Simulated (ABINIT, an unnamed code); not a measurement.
An input for ABINIT 10.8.3 (Sr3AsN (Pm-3m)):

```
acell 3*1.0 Angstrom
rprim 
  5.095669390000 0.000000000000 0.000000000000
  0.000000000000 5.095669390000 0.000000000000
  0.000000000000 0.000000000000 5.095669390000
ntypat 3
znucl 38 33 7
natom 5
typat 1 1 1 2 3
xred 
  0.000000000000 0.500000000000 0.500000000000
  0.500000000000 0.000000000000 0.500000000000
  0.500000000000 0.500000000000 0.000000000000
  0.000000000000 0.000000000000 0.000000000000
  0.500000000000 0.500000000000 0.500000000000
pp_dirpath "pseudos"
pseudos "Sr.upf, As.upf, N.upf"
ecut 44
ngkpt 2 2 2
nshiftk 1
shiftk 0 0 0
kptopt 1
chksymbreak 0
iscf -2
irdden 1
istwfk *1
nband 267
nbdbuf 24
tolwfr 1e-09
nstep 60
prtvol 0
indata_prefix "in"
outdata_prefix "out"
tmpdata_prefix "tmp"
```

```sh
OMP_NUM_THREADS=1 mpirun -n 4 abinit run.abi > log
```

Q: Estimate wall time and host memory on 4 MPI ranks of AMD EPYC 7R32 (Zen 2), shared host.

It took 3.5 min; on shared hardware allow 1.8 min to 7 min. Peak host memory was 0.63 GiB.

[Paths, hosts, dates, memory and timing lines, banners, echoed tables and standing remarks are left out of the program output.]

[Logs are printed without paths, hosts, clocks, repeated set-up lines and the standing remarks that a program may print on its own settings, such as how far it seeks lower states.]

[Runs of the session that timed out or met a known fault of the program may be left out.]

[Hosts, paths, dates, database ids (printed as entryN), source tags and the programs' standing remarks are cut or masked in the printed files.]

[G0W0 gaps are taken among the corrected bands and points alone; a level outside them can change the order at an edge.]

[Where the unnamed code stands beside ABINIT at settings called matched, ABINIT's density can come from a denser mesh and the files from another edition; pairs whose starting gaps differed by over 0.03 eV were left out, so agreement reads better than it is.]
